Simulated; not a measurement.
# ZrO2 (P4_2/nmc): zone-centre modes under pressure, part 2 of 3

Aim: how do the optical modes of ZrO2 (P4_2/nmc) move with volume?

DFT LDA, scalar-relativistic, plane waves, PAW; PAW set soft_1.

So far. Step 3 (Tight relaxation): The largest force component left is 8.9e-4 meV/Å and the pressure is -0.007 GPa, within the tolerances set. The cell now holds 10.79 Å³/atom.

## 4. Zone-centre response at rest

The modes at rest are the reference of the series, and the response to a field gives the dielectric tensor and the Born charges.

Input file input.yaml:

```yaml
crystal:
  lattice:
    - [3.5575268657, 0.0, 0.0]
    - [0.0, 3.5575268657, 0.0]
    - [0.0, 0.0, 5.1132410388]
  atoms:
    - { symbol: O, position: [0.0, 0.5, 0.206559696] }
    - { symbol: O, position: [0.0, 0.5, 0.706559696] }
    - { symbol: O, position: [0.5, 0.0, 0.293440304] }
    - { symbol: O, position: [0.5, 0.0, 0.793440304] }
    - { symbol: Zr, position: [0.0, 0.0, 0.0] }
    - { symbol: Zr, position: [0.5, 0.5, 0.5] }
kpoints:
  mp_grid: { grid: [8, 8, 6] }
hamiltonian:
  xc: lda
  pseudopotentials: { kind: paw, paw: { folder: soft_1 }, xc_functional: pbe }
scf:
  occupations: { method: fixed }
output:
  eigenvalues: true
phonons:
  method: dfpt
  dielectric: true
  rigid_motions: translations
  raman: true
```

On the command line:

```bash
$ dft run input.yaml --threads 8 --pin off --max-ram 16384MiB --backend cpu --events-out ev --progress --plain --runs-dir out
```

Numbers of over 12 decimals in the logs are rounded to 6 here.

The log of the run:

```text
[...]
Crystal: 6 atoms, lattice volume = 64.713 Å³
Basis set: ecut = 420 eV, 1253 PW (Γ), exchange–correlation on 48×48×72 points (8 copies of the dense FFT grid, shifted against one another)
Bands: 30, of which v1, the nominal top of the filled ones, is band 24 counted from 1 (23 counted from 0)
Symmetry: 16 space group operations
k-points: 196 of 384 (irreducible under 1 space group operation, time reversal used)
[...]
SCF iter   1: F=—  HF=-10387.603391 eV  |F-HF|=—  |Δ(HF+E_count)|=         —  Δρ=5.63e-2  dr2=1.79e0  ethr=3.10e-3  ⟨swp⟩=4.1  Hψ=22041  notcnv=0  defer=418
[...]
SCF iter   9: F=-10387.251247 eV  HF=-10387.251247 eV  |F-HF|=3.64e-12  |Δ(HF+E_count)|=  9.95e-10  Δρ=2.54e-7  dr2=2.15e-11  ethr=1.00e-12  ⟨swp⟩=12.2  Hψ=34528  notcnv=0
SCF 1 converged in 9 iterations: F = -10387.251247 eV  dr2 = 2.15e-11
[...]
DFPT response loops at Γ: preconditioner auto → none (the input reference at scf.mixing.eps_inf says where Resta's filter doesn't serve); β = 0.50; Broyden in place of MSR1
── the response to a field inside a basis, on 8×8×6 k-points: an SCF that follows is theirs, and a resumed run solves both again ──
Bands: 25, of which v1, the nominal top of the filled ones, is band 24 counted from 1 (23 counted from 0)
k-points: 30 of 384
[...]
Eigensolver: Dense (30 Hₖ)
SCF iter   1: F=—  HF=-10387.246654 eV  |F-HF|=—  |Δ(HF+E_count)|=         —  Δρ=5.16e-4  dr2=3.17e-5  ethr=1.00e-1
[...]
SCF iter   6: F=-10387.246642 eV  HF=-10387.246642 eV  |F-HF|=1.82e-12  |Δ(HF+E_count)|=  4.18e-11  Δρ=1.50e-7  dr2=1.62e-11  ethr=1.00e-12
SCF 1 converged in 6 iterations: F = -10387.246642 eV  dr2 = 1.62e-11
[...]
SCF converged after 9 iterations
Free energy (F): -10387.251247 eV
[...]
Internal energy: -10387.251247 eV  (E = F + TS)
E sigma→0 (E₀):  -10387.251247 eV
Fermi energy:    11.460347 eV
[...]
--- Band table (eV; the first three rows and the last of 196) ---
  k-point 0: bands = [... 20 lower, 10.9732, 11.3260, 11.3260, 11.3437, 15.4513, 15.9489, 16.4972, 16.8268, ... 2 higher]
  k-point 1: bands = [... 20 lower, 10.4715, 10.9332, 11.3507, 11.3507, 15.5282, 16.0683, 16.5641, 16.7144, ... 2 higher]
  k-point 2: bands = [... 20 lower, 10.8673, 10.8673, 11.3988, 11.3988, 15.7471, 16.3585, 16.4263, 16.6772, ... 2 higher]
  k-point 195: bands = [... 20 lower, 10.0967, 10.0967, 11.4603, 11.4603, 16.7187, 16.7187, 17.0262, 17.0262, ... 2 higher]
--- Phonons (Γ-DFPT): 5 representative perturbations + reference, on 196 of 384 k-points (Σ response iterations 17) ---
  k mesh reduced under 1 symmetry operation, with k and −k counted as one. Each operation leaves every solved perturbation unchanged. A smaller set is not considered because the run solves the response to a homogeneous field
  ASR residual: 1.368e-4 → 0.000e0 eV/Å²; symmetrization residual: 5.329e-6 eV/Å²
  ASR residual per site (eV/Å²): 1.37e-4 1.37e-4 1.37e-4 1.37e-4 1.89e-5 1.89e-5
  Γ frequencies (cm⁻¹): 0.00 0.00 0.00 142.32 142.32 143.54 143.54 268.50 321.44 333.74 440.38 440.38 460.58 460.58 597.98 646.79 646.79 659.95
  ε∞ (high-frequency dielectric tensor):
        5.763191     0.000000     0.000000
        0.000000     5.763191     0.000000
        0.000000     0.000000     5.239570
  ε⁰ (static dielectric tensor: ions relaxed, cell fixed):
       51.198788    -0.000000    -0.000000
       -0.000000    51.198788    -0.000000
       -0.000000    -0.000000    20.070208
  ε⁰ − ε∞ (ionic part):
       45.435597    -0.000000    -0.000000
       -0.000000    45.435597    -0.000000
       -0.000000    -0.000000    14.830638
  softest optical mode at Γ: 142.32 cm⁻¹; the repairs (sum rule, projections) moved no ω² at Γ by more than (1.99 cm⁻¹)²
  Born effective charges Z* (e; rows j = field, columns β = displacement):
    site 0:
        -2.18438    0.00000    0.00000
        -0.00000   -3.56102    0.00000
         0.00000    0.00000   -2.53631
    site 1:
        -3.56102    0.00000    0.00000
        -0.00000   -2.18438    0.00000
         0.00000    0.00000   -2.53631
    site 2:
        -2.18438    0.00000    0.00000
        -0.00000   -3.56102    0.00000
        -0.00000    0.00000   -2.53631
    site 3:
        -3.56102    0.00000    0.00000
        -0.00000   -2.18438    0.00000
        -0.00000    0.00000   -2.53631
    site 4:
         5.74540   -0.00000    0.00000
         0.00000    5.74540    0.00000
        -0.00000   -0.00000    5.07261
    site 5:
         5.74540   -0.00000    0.00000
         0.00000    5.74540    0.00000
         0.00000    0.00000    5.07261
  Z* charge neutrality: 2.494e-5 e pre-enforcement
  k-mesh period / interband length: 28.5 Å / 1.35 Å = 21.11 at k = (0.0000, 0.0000, 0.0000), direct gap 4.108 eV — 14 or more, which is no proof of convergence
  Raman tensors (in the event stream and the table raman_tensors.tsv): an entry may err by 6.4e-2 Å², one of the second-order susceptibility by 3.4e-19 pm/V (basis, points and sum rule); their sum over the sites missed zero by 8.674e-16 Å² ahead of its enforcement
  optical modes at Γ without the LO–TO term, one row a degenerate level:
      ω (cm⁻¹)  modes    IR ((D/Å)²/amu)  static Raman (Å⁴/amu)  depolarisation
        142.32      2             0.0000                 2.5806           0.750
        143.54      2            47.6227                 0.0000               —
        268.50      1             0.0000               101.6088           0.250
        321.44      1             0.0000                19.8094           0.750
        333.74      1            50.1204                 0.0000               —
        440.38      2            86.4373                 0.0000               —
        460.58      2             0.0000                39.6402           0.750
        597.98      1             0.0000                24.3231           0.750
        646.79      2             0.0000                98.4666           0.750
        659.95      1             0.0000                 0.0000               —
  optical modes at Γ + LO–TO along q̂ = [1.0000, 0.0000, 0.0000]:
      ω (cm⁻¹)  modes    IR ((D/Å)²/amu)  static Raman (Å⁴/amu)  depolarisation
        142.32      2             0.0000                 2.5806           0.750
        143.54      1            23.8114                 0.0000               —
        258.54      1             2.2139                 0.0000               —
        268.50      1             0.0000               101.6088           0.250
        321.44      1             0.0000                19.8094           0.750
        333.74      1            50.1204                 0.0000               —
        440.38      1            43.2187                 0.0000               —
        460.58      2             0.0000                39.6402           0.750
        597.98      1             0.0000                24.3231           0.750
        646.79      2             0.0000                98.4666           0.750
        659.95      1             0.0000                 0.0000               —
        728.71      1            64.8161                 0.0000               —
  optical modes at Γ + LO–TO along q̂ = [0.0000, 1.0000, 0.0000]:
      ω (cm⁻¹)  modes    IR ((D/Å)²/amu)  static Raman (Å⁴/amu)  depolarisation
        142.32      2             0.0000                 2.5806           0.750
        143.54      1            23.8114                 0.0000               —
        258.54      1             2.2139                 0.0000               —
        268.50      1             0.0000               101.6088           0.250
        321.44      1             0.0000                19.8094           0.750
        333.74      1            50.1204                 0.0000               —
        440.38      1            43.2187                 0.0000               —
        460.58      2             0.0000                39.6402           0.750
        597.98      1             0.0000                24.3231           0.750
        646.79      2             0.0000                98.4666           0.750
        659.95      1             0.0000                 0.0000               —
        728.71      1            64.8161                 0.0000               —
  optical modes at Γ + LO–TO along q̂ = [0.0000, 0.0000, 1.0000]:
      ω (cm⁻¹)  modes    IR ((D/Å)²/amu)  static Raman (Å⁴/amu)  depolarisation
        142.32      2             0.0000                 2.5806           0.750
        143.54      2            47.6227                 0.0000               —
        268.50      1             0.0000               101.6088           0.250
        321.44      1             0.0000                19.8094           0.750
        440.38      2            86.4373                 0.0000               —
        460.58      2             0.0000                39.6402           0.750
        597.98      1             0.0000                24.3231           0.750
        646.79      2             0.0000                98.4666           0.750
        653.19      1            50.1204                 0.0000               —
        659.95      1             0.0000                 0.0000               —
```

Run time: 2.3 min. Hardware: 8 threads of Arm Neoverse V1, shared host; peak memory 2.1 GiB.

Reading the cycles: dr2 is the Hartree energy of the density residual (eV), the measure of convergence; HF is the Harris–Foulkes estimate of the energy, which meets the free energy F at convergence.

This step gave:

```
sum-rule residual before enforcement                    : 1.37e-4 eV/Å²
miss of the charge sum rule                             : 2.49e-5 e
point group                                             : 4/mmm
highest optical mode at the zone centre (no LO-TO term) : 660.0 cm⁻¹
lowest optical zone-centre mode                         : 142.3 cm⁻¹
mean high-frequency dielectric constant                 : 5.589
largest Born charge (third of the trace)                : 5.521 e
mean static dielectric constant                         : 40.82
top of the zone-centre spectrum with the field          : 728.7 cm⁻¹
```

Without the LO-TO term. Patterns of degenerate modes are one choice out of their space. The modes at Γ (shares of kinetic energy by element, %):

```csv
mode,frequency (cm⁻¹),symmetry,O %,Zr %
1,0.0,acoustic,26,74
2,0.0,acoustic,26,74
3,0.0,acoustic,26,74
4,142.3,Eg,2,98
5,142.3,Eg,2,98
6,143.5,Eu,86,14
7,143.5,Eu,86,14
8,268.5,A1g,100,0
9,321.4,B1g,7,93
10,333.7,A2u,74,26
11,440.4,Eu,88,12
12,440.4,Eu,88,12
13,460.6,Eg,99,1
14,460.6,Eg,99,1
15,598.0,B1g,93,7
16,646.8,Eg,98,2
17,646.8,Eg,98,2
18,660.0,B2u,100,0
```

Displacements in mode 4 (142.3 cm⁻¹), the largest set to 1:
```
O1   0.22  0.00  0.00
O2  -0.29  0.00  0.00
O3  -0.22  0.00  0.00
O4   0.29  0.00  0.00
Zr5  1.00 -0.01  0.00
Zr6 -1.00  0.01  0.00
```

Displacements in mode 14 (460.6 cm⁻¹), the largest set to 1:
```
O1   1.00  0.00  0.00
O2   0.06  0.00  0.00
O3  -1.00  0.00  0.00
O4  -0.06  0.00  0.00
Zr5 -0.03  0.00  0.00
Zr6  0.03  0.00  0.00
```

Optical modes at the zone centre, without and with the macroscopic field of the longitudinal modes; each column is sorted by frequency, so a row need not hold one and the same mode. Modes with and without the field, by row:

```csv
rank among optical modes,no field (cm⁻¹),"q along (1, 0, 0) (cm⁻¹)","q along (0, 0, 1) (cm⁻¹)"
1,142.3,142.3,142.3
2,142.3,142.3,142.3
3,143.5,143.5,143.5
4,143.5,258.5,143.5
5,268.5,268.5,268.5
6,321.4,321.4,321.4
7,333.7,333.7,440.4
8,440.4,440.4,440.4
9,440.4,460.6,460.6
10,460.6,460.6,460.6
11,460.6,598,598
12,598,646.8,646.8
13,646.8,646.8,646.8
14,646.8,660,653.2
15,660,728.7,660
```

Born charge (rows field, columns displacement) (e), principal values of the symmetric part by kind of site:

```csv
atom,atoms with these values,low,middle,high,mean
O1,4,-3.56,-2.54,-2.18,-2.76
Zr5,2,5.07,5.75,5.75,5.52
```

In full for Zr5:

```
5.75 0.00 0.00
0.00 5.75 0.00
0.00 0.00 5.07
```

High-frequency dielectric tensor:

```
5.76 0.00 0.00
0.00 5.76 0.00
0.00 0.00 5.24
```

Static dielectric tensor (ions relaxed, fixed cell):

```
51.20  0.00  0.00
 0.00 51.20  0.00
 0.00  0.00 20.07
```

Transverse modes. Infrared lines, with heights relative to the strongest:

```csv
position (cm⁻¹),relative intensity
142,0.0
144,55
268,0.0
321,0.0
334,58
440,100
461,0.0
598,0.0
647,0.0
660,0.0
```

Activity x (w_L - w)^4 (n + 1)/w, 532 nm, 300 K; modes without the macroscopic field alone. Raman lines, with heights relative to the strongest:

```csv
position (cm⁻¹),relative intensity
142,7.2
144,0.0
268,100
321,15
334,0.0
440,0.0
461,18
598,7.7
647,28
660,0.0
```

Before it was imposed, the acoustic sum rule was missed by 1.4e-4 eV/Å² and the charge sum rule by 2.5e-5 e. Small misses are needed for a sound result but don't prove that mesh and cutoff are converged. The lowest optical mode is real, 142 cm⁻¹.

## 5. Relaxation of a member: 1.06 times the volume at rest

The cell is set to 1.06 times the volume at rest, and shape and atoms relax at that volume.

input.yaml, the sections that differ from step 4:

```yaml
crystal:
  lattice:
    - [3.6164961645, 0.0, 0.0]
    - [0.0, 3.6164961645, 0.0]
    - [0.0, 0.0, 5.2447222096]
  atoms:
    - { symbol: O, position: [0.0, 0.5, 0.1972908445] }
    - { symbol: O, position: [0.0, 0.5, 0.6972908445] }
    - { symbol: O, position: [0.5, 0.0, 0.3027091555] }
    - { symbol: O, position: [0.5, 0.0, 0.8027091555] }
    - { symbol: Zr, position: [0.0, 0.0, 0.0] }
    - { symbol: Zr, position: [0.5, 0.5, 0.5] }
output:
  forces: true
  stress: true
  eigenvalues: true
relax:
  adjacent_minimum: "off"
  f_tol: 0.001
  max_steps: 60
  cell: { stress_tol: 0.01, fix: [volume] }
# kpoints, hamiltonian, scf: as in step 4
# phonons: removed
```

The log of the run:

```text
[...]
Crystal: 6 atoms, lattice volume = 68.596 Å³
Basis set: ecut = 420 eV, 1329 PW (Γ)
Bands: 30, of which v1, the nominal top of the filled ones, is band 24 counted from 1 (23 counted from 0)
Symmetry: 16 space group operations
[...]
k-points: 60 of 384
[...]
cell:  # Å, volume = 68.5960 Å³
    - [3.610142, 0, 0.0]
    - [0, 3.610142, 0.0]
    - [0.0, 0.0, 5.263200]
  atoms:
    - { symbol: O, position: [0, 0.500000, 0.192786] }
    - { symbol: O, position: [0, 0.500000, 0.692786] }
    - { symbol: O, position: [0.500000, 0, 0.307214] }
    - { symbol: O, position: [0.500000, 0, 0.807214] }
    - { symbol: Zr, position: [0, 0, -2.480670195651472e-19] }
    - { symbol: Zr, position: [0.500000, 0.500000, 0.5] }
[key lines of the parts left out:]
SCF converged after 5 iterations
Free energy (F): -10387.120532 eV
Fermi energy:    10.465450 eV
P = ⅓ Tr σ = -10.0866 GPa (-100.866 kbar)
```

It took 8.3 s on 8 threads; peak memory 0.48 GiB; 60 s of CPU time.

Relaxation path:

```csv
step,energy less that of the first step (eV),largest force component (eV/Å),pressure (GPa),volume (Å³)
1,0.0000,0.0991,-11.39,68.60
2,-0.0027,0.0765,-10.99,68.60
3,-0.0046,0.0381,-9.82,68.60
4,-0.0052,0.0002,-10.10,68.60
5,-0.0052,0.0001,-10.10,68.60
6*,-0.0052,0.0001,-10.10,68.60
7,-0.0052,0.0001,-10.09,68.60
8*,-0.0052,0.0001,-10.09,68.60
```

Relaxation steps marked * repeat the geometry before them on a plane-wave basis chosen anew for their cell, so energy and pressure can jump there.

Forces are held to the 16 operations that the run works with; a distortion that breaks them can't arise in this run.

```csv
"conventional cell, symmetrised",before,after,change
a (Å),3.616,3.610,-0.2 %
b (Å),3.616,3.610,-0.2 %
c (Å),5.245,5.263,+0.4 %
volume (Å³/atom),11.43,11.43,-0.0 %
```

The atoms that moved most (Å, as changes of fractional coordinates times the final cell):

```csv
atom,dx,dy,dz,length
O2,0.000,0.000,-0.024,0.024
O1,0.000,0.000,-0.024,0.024
O3,0.000,0.000,0.024,0.024
O4,0.000,0.000,0.024,0.024
```

Final coordinates:

```xyz
6
Lattice="3.6101 0.0000 0.0000 0.0000 3.6101 0.0000 0.0000 0.0000 5.2632" Properties=species:S:1:pos:R:3 pbc="T T T"
O     0.0000    1.8051    1.0147
O     0.0000    1.8051    3.6463
O     1.8051    0.0000    1.6169
O     1.8051    0.0000    4.2485
Zr    0.0000    0.0000    0.0000
Zr    1.8051    1.8051    2.6316
```

This step gave:

```
pressure          : -10.09 GPa
gap on the k-mesh : 3.965 eV
volume per atom   : 11.43 Å³
```

The largest force component left is 0.069 meV/Å, at a pressure of -10.09 GPa.

(Continued in part 3 of 3.)

[Logs are printed without paths, hosts, clocks, repeated set-up lines and the standing remarks that a program may print on its own settings, such as how far it seeks lower states.]

[Hosts, paths, dates, database ids (printed as entryN), source tags and the programs' standing remarks are cut or masked in the printed files.]
